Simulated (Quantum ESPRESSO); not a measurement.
# Collinear magnetic orders of TmS with Quantum ESPRESSO, part 2 of 2

Does TmS prefer parallel or opposed moments, or none?

Quantum ESPRESSO 7.5; PBE with U = 6 eV on Tm f (atomic projectors); plane waves with SSSP 1.3 efficiency PBE potentials, no spin-orbit coupling.

So far, absolute magnetization (μB): step 2 (run 1 (ferro +)) 1.39.

**3. Start 2: antiferro q=(0,1/2,1/2) +−**

This order needs a doubled cell of 4 atoms. The wavevector q is in fractions of the reciprocal vectors of the crystal's primitive cell, as the cells of these inputs are built from it; moments change sign between cells as cos(2π q·R).

The input, pw.in:

```
&CONTROL
  calculation = 'scf'
  prefix = 'pwscf'
  outdir = './tmp'
  pseudo_dir = './pseudo'
  disk_io = 'nowf'
  tprnfor = .true.
  tstress = .true.
/
&SYSTEM
  ibrav = 0
  celldm(1) = 8
  nat = 4
  ntyp = 3
  ecutwfc = 50
  ecutrho = 400
  nbnd = 38
  occupations = 'smearing'
  smearing = 'fd'
  degauss = 0.00734986
  nspin = 2
  starting_magnetization(1) = 0.087
  starting_magnetization(2) = -0.087
  starting_magnetization(3) = 0
/
&ELECTRONS
  conv_thr = 8d-09
  electron_maxstep = 150
  mixing_beta = 0.3
/
ATOMIC_SPECIES
Tm1   168.9342 Tm.paw.z_23.atompaw.wentzcovitch.v1.2.upf
Tm2   168.9342 Tm.paw.z_23.atompaw.wentzcovitch.v1.2.upf
S      32.0600 s_pbe_v1.4.uspp.F.UPF
CELL_PARAMETERS alat
   0.0000000000000    0.6385803470937    0.6385803470937
   1.2771606941873    0.0000000000000    1.2771606941873
   1.2771606941873    0.6385803470937    0.6385803470937
ATOMIC_POSITIONS crystal
Tm1     0.5000000000    0.0000000000    0.5000000000
Tm2     0.5000000000    0.5000000000    0.5000000000
S       0.0000000000    0.0000000000    0.0000000000
S       0.0000000000    0.5000000000    0.0000000000
K_POINTS automatic
8 4 8 0 0 0
HUBBARD {atomic}
U Tm1-4f 6.0000
U Tm2-4f 6.0000
```

On the command line:

```
$ OMP_NUM_THREADS=1 mpirun -n 2 pw.x -nk 2 -in pw.in > pw.out
```

The log of the run:

```text
[banner, memory and clock lines left out]
Program PWSCF v.7.5 starts

     file Tm.paw.z_23.atompaw.wentzcovitch.v1.2.upf: wavefunction(s)  6S 0P 5D 0D 4F 0F renormalized
     file Tm.paw.z_23.atompaw.wentzcovitch.v1.2.upf: wavefunction(s)  6S 0P 5D 0D 4F 0F renormalized
     Message from routine setup:
     using ibrav=0 with symmetry is DISCOURAGED, use correct ibrav instead

     bravais-lattice index     =            0
     lattice parameter (alat)  =       8.0000  a.u.
     unit-cell volume          =     533.3062 (a.u.)^3
     number of atoms/cell      =            4
     number of atomic types    =            3
     number of electrons       =        58.00
     number of Kohn-Sham states=           38
     kinetic-energy cutoff     =      50.0000  Ry
     charge density cutoff     =     400.0000  Ry
     scf convergence threshold =      8.0E-09
     mixing beta               =       0.3000
     number of iterations used =            8  plain     mixing
     Exchange-correlation=  SLA  PW   PBX  PBC
                           (   1   4   3   4   0   0   0)
     Hubbard projectors: atomic
     Hubbard parameters of DFT+U (Dudarev formulation) in eV:
     U(Tm1-4f) =  6.0000
     U(Tm2-4f) =  6.0000

     Internal variables: lda_plus_u =T, lda_plus_u_kind = 0

     Internal variables: orbital_resolved =F, hub_pot_fix =F, apply_U = F

     celldm(1)=   8.000000  celldm(2)=   0.000000  celldm(3)=   0.000000
     celldm(4)=   0.000000  celldm(5)=   0.000000  celldm(6)=   0.000000

     crystal axes: (cart. coord. in units of alat)
               a(1) = (   0.000000   0.638580   0.638580 )
               a(2) = (   1.277161   0.000000   1.277161 )
               a(3) = (   1.277161   0.638580   0.638580 )

     reciprocal axes: (cart. coord. in units 2 pi/alat)
               b(1) = ( -0.782987  0.782987  0.782987 )
               b(2) = ( -0.000000 -0.782987  0.782987 )
               b(3) = (  0.782987  0.782987 -0.782987 )

     PseudoPot. # 1 for Tm read from file:
     Tm.paw.z_23.atompaw.wentzcovitch.v1.2.upf
     Pseudo is Projector augmented-wave + core cor, Zval = 23.0

     PseudoPot. # 2 for Tm read from file:
     Tm.paw.z_23.atompaw.wentzcovitch.v1.2.upf
     Pseudo is Projector augmented-wave + core cor, Zval = 23.0

     PseudoPot. # 3 for S  read from file:
     s_pbe_v1.4.uspp.F.UPF
     Pseudo is Ultrasoft + core correction, Zval =  6.0

     atomic species   valence    mass     pseudopotential
     Tm1              23.00   168.93420     Tm( 1.00)
     Tm2              23.00   168.93420     Tm( 1.00)
     S                 6.00    32.06000     S ( 1.00)

     Starting magnetic structure
     atomic species   magnetization
     Tm1             0.087
     Tm2            -0.087
     S               0.000

     16 Sym. Ops., with inversion, found

   Cartesian axes

     site n.     atom                  positions (alat units)
         1        Tm1    tau(   1) = (   0.6385803   0.6385803   0.6385803  )
         2        Tm2    tau(   2) = (   1.2771607   0.6385803   1.2771607  )
         3        S      tau(   3) = (   0.0000000   0.0000000   0.0000000  )
         4        S      tau(   4) = (   0.6385803   0.0000000   0.6385803  )

     number of k points=    39  Fermi-Dirac smearing, width (Ry)=  0.0073
                       cart. coord. in units 2pi/alat
        k(    1) = (   0.0000000   0.0000000   0.0000000), wk =   0.0039062
        k(    2) = (   0.0978734   0.0978734  -0.0978734), wk =   0.0312500
        k(    3) = (   0.1957467   0.1957467  -0.1957467), wk =   0.0312500
        k(    4) = (   0.2936201   0.2936201  -0.2936201), wk =   0.0312500
        k(    5) = (  -0.3914934  -0.3914934   0.3914934), wk =   0.0078125
        [... 34 further k-points ...]

     Dense  grid:    71881 G-vectors     FFT dimensions: (  45,  96,  80)

     Smooth grid:    25361 G-vectors     FFT dimensions: (  36,  72,  60)

     Generating pointlists ...
     new r_m :   0.2634 (alat units)  2.1073 (a.u.) for type    1
     new r_m :   0.2634 (alat units)  2.1073 (a.u.) for type    2
     new r_m :   0.2634 (alat units)  2.1073 (a.u.) for type    3

     Initial potential from superposition of free atoms

     starting charge      57.9912, renormalised to      58.0000

     STARTING HUBBARD OCCUPATIONS:

     =================== HUBBARD OCCUPATIONS ===================
     ------------------------ ATOM    1 ------------------------
     Tr[ns(  1)] (up, down, total) =   7.00000  5.00000 12.00000
     Atomic magnetic moment for atom   1 =   2.00000
     [... lines left out ...]
     ------------------------ ATOM    2 ------------------------
     Tr[ns(  2)] (up, down, total) =   5.00000  7.00000 12.00000
     Atomic magnetic moment for atom   2 =  -2.00000
     [... lines left out ...]
     Number of occupied Hubbard levels =   24.0000

     Atomic wfc used for Hubbard projectors are NOT orthogonalized

     Starting wfcs are   72 randomized atomic wfcs
     Checking if some PAW data can be deallocated...

     Self-consistent Calculation

     iteration #  1     ecut=    50.00 Ry     beta= 0.30
     Davidson diagonalization with overlap
     ethr =  1.00E-02,  avg # of iterations =  2.7

     =================== HUBBARD OCCUPATIONS ===================
     ------------------------ ATOM    1 ------------------------
     Tr[ns(  1)] (up, down, total) =   7.00332  6.81729 13.82062
     Atomic magnetic moment for atom   1 =   0.18603
     [... lines left out ...]
     ------------------------ ATOM    2 ------------------------
     Tr[ns(  2)] (up, down, total) =   6.32267  7.00108 13.32376
     Atomic magnetic moment for atom   2 =  -0.67841
     [... lines left out ...]
     Number of occupied Hubbard levels =   27.1444

     total energy              =   -1939.99105820 Ry
     estimated scf accuracy    <       1.90270331 Ry

     total magnetization       =    -0.56 Bohr mag/cell
     absolute magnetization    =     1.10 Bohr mag/cell

     iteration #  2     ecut=    50.00 Ry     beta= 0.30
     Davidson diagonalization with overlap
     ethr =  3.28E-03,  avg # of iterations =  4.1

     total energy              =   -1937.47407462 Ry
     estimated scf accuracy    <      46.61072304 Ry

     total magnetization       =     3.60 Bohr mag/cell
     absolute magnetization    =     4.52 Bohr mag/cell

     [... further iterations left out ...]

     iteration # 65     ecut=    50.00 Ry     beta= 0.30
     Davidson diagonalization with overlap
     ethr =  6.34E-11,  avg # of iterations =  1.0

     total energy              =   -1941.22164912 Ry
     estimated scf accuracy    <       0.00000007 Ry

     total magnetization       =    -0.04 Bohr mag/cell
     absolute magnetization    =     2.39 Bohr mag/cell

     iteration # 66     ecut=    50.00 Ry     beta= 0.30
     Davidson diagonalization with overlap
     ethr =  6.34E-11,  avg # of iterations =  1.0

     Magnetic moment per site  (integrated on atomic sphere of radius R)
     atom   1 (R=0.263)  charge= 20.5662  magn=  1.1501
     atom   2 (R=0.263)  charge= 20.5720  magn= -1.1370
     atom   3 (R=0.263)  charge=  5.0507  magn= -0.0016
     atom   4 (R=0.263)  charge=  5.0572  magn=  0.0095

     End of self-consistent calculation

     =================== HUBBARD OCCUPATIONS ===================
     ------------------------ ATOM    1 ------------------------
     Tr[ns(  1)] (up, down, total) =   6.96702  5.82750 12.79452
     Atomic magnetic moment for atom   1 =   1.13952
     [... lines left out ...]
     ------------------------ ATOM    2 ------------------------
     Tr[ns(  2)] (up, down, total) =   5.83075  6.95681 12.78756
     Atomic magnetic moment for atom   2 =  -1.12606
     [... lines left out ...]
     Number of occupied Hubbard levels =   25.5821

     [... lines left out ...]
     the Fermi energy is    14.3809 ev

!    total energy              =   -1941.22164912 Ry
     estimated scf accuracy    <          1.9E-09 Ry
     smearing contrib. (-TS)   =      -0.01958043 Ry
     internal energy E=F+TS    =   -1941.20206869 Ry

     The total energy is F=E-TS. E is the sum of the following terms:
     one-electron contribution =    -610.66387961 Ry
     hartree contribution      =     298.88333771 Ry
     xc contribution           =     -88.92834149 Ry
     ewald contribution        =    -565.94549168 Ry
     Hubbard energy            =       0.25310982 Ry
     one-center paw contrib.   =    -974.80080343 Ry

     total magnetization       =    -0.04 Bohr mag/cell
     absolute magnetization    =     2.39 Bohr mag/cell

     convergence has been achieved in  66 iterations

     Forces acting on atoms (cartesian axes, Ry/au):

     atom    1 type  1   force =     0.00000000    0.00000000   -0.00000000
     atom    2 type  2   force =    -0.00000000    0.00000000    0.00000000
     atom    3 type  3   force =    -0.00000000   -0.00000000    0.00000000
     atom    4 type  3   force =     0.00000000    0.00000000   -0.00000000

     Total force =     0.000000     Total SCF correction =     0.000000

     Computing stress (Cartesian axis) and pressure

          total   stress  (Ry/bohr**3)                   (kbar)     P=      129.49
   0.00092081   0.00000000   0.00000000          135.46        0.00        0.00
  -0.00000000   0.00085994  -0.00000000           -0.00      126.50       -0.00
   0.00000000  -0.00000000   0.00085994            0.00       -0.00      126.50
```

Elapsed: 22 min, on 2 MPI ranks of Arm Neoverse V1, shared host; peak memory 1.1 GiB; 44 min of CPU time.

Spin moment in the atom's sphere by atom:

| atom | spin moment in the atom's sphere (μB) |
| --- | --- |
| Tm1 | 1.15 |
| Tm2 | -1.14 |
| S3 | 0.00 |
| S4 | 0.01 |

This step gave:

```yaml
smearing_term_ts: 0.2664 eV
pressure: 12.95 GPa
magnetization: -0.04 μB
absolute_magnetization: 2.39 μB
final_state: antiferromagnetic
```

**4. Run 3, typed as antiferro q=(0,0,1/2) +−**

This order needs a doubled cell of 4 atoms.

Edit pw.in of step 3 so:

```diff
@@ -36,11 +36,11 @@
    0.0000000000000    0.6385803470937    0.6385803470937
-   1.2771606941873    0.0000000000000    1.2771606941873
-   1.2771606941873    0.6385803470937    0.6385803470937
+   0.6385803470937    0.0000000000000    0.6385803470937
+   1.2771606941873    1.2771606941873    0.0000000000000
 ATOMIC_POSITIONS crystal
-Tm1     0.5000000000    0.0000000000    0.5000000000
-Tm2     0.5000000000    0.5000000000    0.5000000000
+Tm1     0.5000000000    0.5000000000    0.2500000000
+Tm2     0.5000000000    0.5000000000    0.7500000000
 S       0.0000000000    0.0000000000    0.0000000000
-S       0.0000000000    0.5000000000    0.0000000000
+S       0.0000000000    0.0000000000    0.5000000000
 K_POINTS automatic
-8 4 8 0 0 0
+8 8 4 0 0 0
 HUBBARD {atomic}
```

The log of the run:

```text
     [... lines left out ...]
Program PWSCF v.7.5 starts
     [... lines left out ...]
     number of atoms/cell      =            4
     [... lines left out ...]
     number of electrons       =        58.00
     number of Kohn-Sham states=           38
     kinetic-energy cutoff     =      50.0000  Ry
     charge density cutoff     =     400.0000  Ry
     scf convergence threshold =      8.0E-09
     [... lines left out ...]
     12 Sym. Ops., with inversion, found ( 6 have fractional translation)
     [... lines left out ...]
     number of k points=    35  Fermi-Dirac smearing, width (Ry)=  0.0073
     [... lines left out ...]
     iteration #150     ecut=    50.00 Ry     beta= 0.30
     [... lines left out ...]
     estimated scf accuracy    <       0.00015390 Ry
     total magnetization       =    -0.40 Bohr mag/cell
     absolute magnetization    =     2.50 Bohr mag/cell
     [... lines left out ...]
     convergence NOT achieved after 150 iterations: stopping
[key lines of the parts left out:]
total energy              =   -1941.10610455 Ry
```

It took 34 min on 2 MPI ranks; peak memory 1 GiB.

Residual by cycle:

cycle, log10 residual and a bar from the least value:
```
        1        1.4 ##############################
       15        0.0 #####################
       28        0.3 #######################
       42       -0.7 ################
       55       -1.7 ##########
       69       -1.5 ###########
       82       -2.1 #######
       96       -2.7 ###
      109       -3.2 
      123       -2.4 #####
      136       -2.4 ######
      150       -2.7 ####
```

The run stopped without converging, so none of its numbers is a property of the system.

After 150 cycles the residual stands at 0.0021, against 0.0032 at cycle 76 and a least value of 3.5e-4. The cap of 150 cycles in the input ended the loop.

**5. Run 4, typed as no spin polarisation**

The input, pw.in:

```
&CONTROL
  calculation = 'scf'
  prefix = 'pwscf'
  outdir = './tmp'
  pseudo_dir = './pseudo'
  disk_io = 'nowf'
  tprnfor = .true.
  tstress = .true.
/
&SYSTEM
  ibrav = 0
  celldm(1) = 8
  nat = 2
  ntyp = 2
  ecutwfc = 50
  ecutrho = 400
  nbnd = 21
  occupations = 'smearing'
  smearing = 'fd'
  degauss = 0.00734986
/
&ELECTRONS
  conv_thr = 4d-09
  electron_maxstep = 150
  mixing_beta = 0.3
/
ATOMIC_SPECIES
Tm    168.9342 Tm.paw.z_23.atompaw.wentzcovitch.v1.2.upf
S      32.0600 s_pbe_v1.4.uspp.F.UPF
CELL_PARAMETERS alat
   0.0000000000000    0.6385803470937    0.6385803470937
   0.6385803470937    0.0000000000000    0.6385803470937
   0.6385803470937    0.6385803470937    0.0000000000000
ATOMIC_POSITIONS crystal
Tm      0.5000000000    0.5000000000    0.5000000000
S       0.0000000000    0.0000000000    0.0000000000
K_POINTS automatic
8 8 8 0 0 0
HUBBARD {atomic}
U Tm-4f 6.0000
```

The log of the run:

```text
     [... lines left out ...]
Program PWSCF v.7.5 starts
     [... lines left out ...]
     number of atoms/cell      =            2
     [... lines left out ...]
     number of electrons       =        29.00
     number of Kohn-Sham states=           21
     kinetic-energy cutoff     =      50.0000  Ry
     charge density cutoff     =     400.0000  Ry
     scf convergence threshold =      4.0E-09
     [... lines left out ...]
     48 Sym. Ops., with inversion, found
     [... lines left out ...]
     number of k points=    29  Fermi-Dirac smearing, width (Ry)=  0.0073
     [... lines left out ...]
     iteration # 16     ecut=    50.00 Ry     beta= 0.30
     [... lines left out ...]
     Tr[ns(  1)] =  12.86868
     [... lines left out ...]
     the Fermi energy is    13.9507 ev
!    total energy              =    -970.51428904 Ry
     estimated scf accuracy    <          1.2E-09 Ry
     smearing contrib. (-TS)   =      -0.01617134 Ry
     [... lines left out ...]
     convergence has been achieved in  16 iterations
     [... lines left out ...]
     Total force =     0.000000     Total SCF correction =     0.000000
     [... lines left out ...]
          total   stress  (Ry/bohr**3)                   (kbar)     P=      122.83
     [... lines left out ...]
```

It took 42 s on 2 MPI ranks; peak memory 0.47 GiB.

This step gave:

| Quantity | Value |
| --- | --- |
| smearing term TS | 0.2200 eV |
| pressure | 12.28 GPa |
| final state | non-magnetic (no spin polarisation) |

**6. A faulty input**

As a test, an input with a fault in it is run.

The input, pw.in:

```
&CONTROL
  calculation = 'scf'
  prefix = 'pwscf'
  outdir = './tmp'
  pseudo_dir = './pseudo'
  disk_io = 'nowf'
  tprnfor = .true.
  tstress = .true.
/
&SYSTEM
  ibrav = 0
  nat = 2
  ntyp = 2
  ecutwfc = 50
  ecutrho = 400
  nbnd = 22
  occupations = 'smearing'
  smearing = 'fd'
  degauss = 0.00734986
  nspin = 2
  starting_magnetization(1) = 0.087
  starting_magnetization(2) = 0
/
&ELECTRONS
  conv_thr = 4d-09
  electron_maxstep = 60
  mixing_beta = 0.3
/
ATOMIC_SPECIES
Tm    168.9342 missing.upf
S      32.0600 s_pbe_v1.4.uspp.F.UPF
CELL_PARAMETERS angstrom
   0.0000000000    2.7033773361    2.7033773361
   2.7033773361    0.0000000000    2.7033773361
   2.7033773361    2.7033773361    0.0000000000
ATOMIC_POSITIONS crystal
Tm      0.5000000000    0.5000000000    0.5000000000
S       0.0000000000    0.0000000000    0.0000000000
K_POINTS automatic
8 8 8 0 0 0
HUBBARD {atomic}
U Tm-4f 6.0000
```

The log of the run:

```text
     [... lines left out ...]
Program PWSCF v.7.5 starts
     Error in routine readpp (1):
     file ./pseudo/missing.upf not found
 %%%%%%%%%%%%%%%%%%%%%%%%%%%%%%%%%%%%%%%%%%%%%%%%%%%%%%%%%%%%%%%%%%%%%%%%%%%%%%
     stopping ...
```

Wall time 0.51 s (2 MPI ranks); peak memory 0.05 GiB.

The input was rejected at the start.

The program's message: “readpp (1): file ./pseudo/missing.upf not found”

The fault put into the input: a potential file that isn't there.

**7. Ranking**

An order is kept where moments of 0.15 μB or more survive with the typed signs; meshes match where a doubled cell samples the same k points as the first cell.

Orders:

| start | final state | typed order kept | energy over the lowest (meV a seeded atom) | largest site moment (μB) | net moment (μB a cell of the first run) | mesh matched | CPU time (s) |
| --- | --- | --- | --- | --- | --- | --- | --- |
| ferro + | ferromagnetic | yes | 462 | 1.309 | 1.25 | yes | 200.7 |
| antiferro q=(0,1/2,1/2) +- | antiferromagnetic | yes | 0 | 1.15 | 0.01988 | yes | 2659 |
| no spin polarisation | non-magnetic | - | 1313 | 0 | 0 | yes | 83.26 |

**8. Fillings of the first corrected shells**

| start | type | spin | occupation numbers |
| --- | --- | --- | --- |
| ferro + | Tm | up | 0.997 0.997 0.997 0.998 0.998 0.998 0.999 |
| ferro + | Tm | down | 0.566 0.566 0.566 0.996 0.996 0.996 0.996 |
| antiferro q=(0,1/2,1/2) +- | Tm1 | up | 0.994 0.994 0.994 0.996 0.996 0.997 0.997 |
| antiferro q=(0,1/2,1/2) +- | Tm1 | down | 0.747 0.764 0.764 0.778 0.790 0.992 0.992 |
| antiferro q=(0,1/2,1/2) +- | Tm2 | up | 0.005 0.929 0.929 0.990 0.990 0.994 0.994 |
| antiferro q=(0,1/2,1/2) +- | Tm2 | down | 0.988 0.988 0.995 0.996 0.996 0.996 0.998 |

**9. Results**

- moments, largest by run: 1.31, 1.15, 0 μB
- spread of the energies of the runs with moments: 462 meV a seeded atom

**Reading.** Under a U these runs seem to end in unlike orbital states: the fillings of their corrected shells differ, or their energies lie too far apart for exchange alone. The differences are then no exchange energies, and the ranking says little of the magnetic order. Seeding all runs from one set of occupation matrices is the usual remedy. Open 4f shells have many stationary orbital fillings, so the state need not be the lowest, and spin-only moments miss the orbital part. Energies are free energies at an electronic temperature of 1160 K, which lowers moments and differences where the moments are itinerant. Degenerate orbitals of a corrected shell are partly filled. Whether a state of lower symmetry lies under this one was not tested; under a U it often does.

[Logs and program files are shortened in this print: banners, set-up blocks, solver, clock and traceback lines can be left out without a mark of their own.]

[Logs are printed without paths, hosts, clocks, repeated set-up lines and the standing remarks that a program may print on its own settings, such as how far it seeks lower states.]

[Hosts, paths, dates, database ids (printed as entryN), source tags and the programs' standing remarks are cut or masked in the printed files.]

[Where a cell is said to come from a database of computed structures, the database is the Materials Project.]
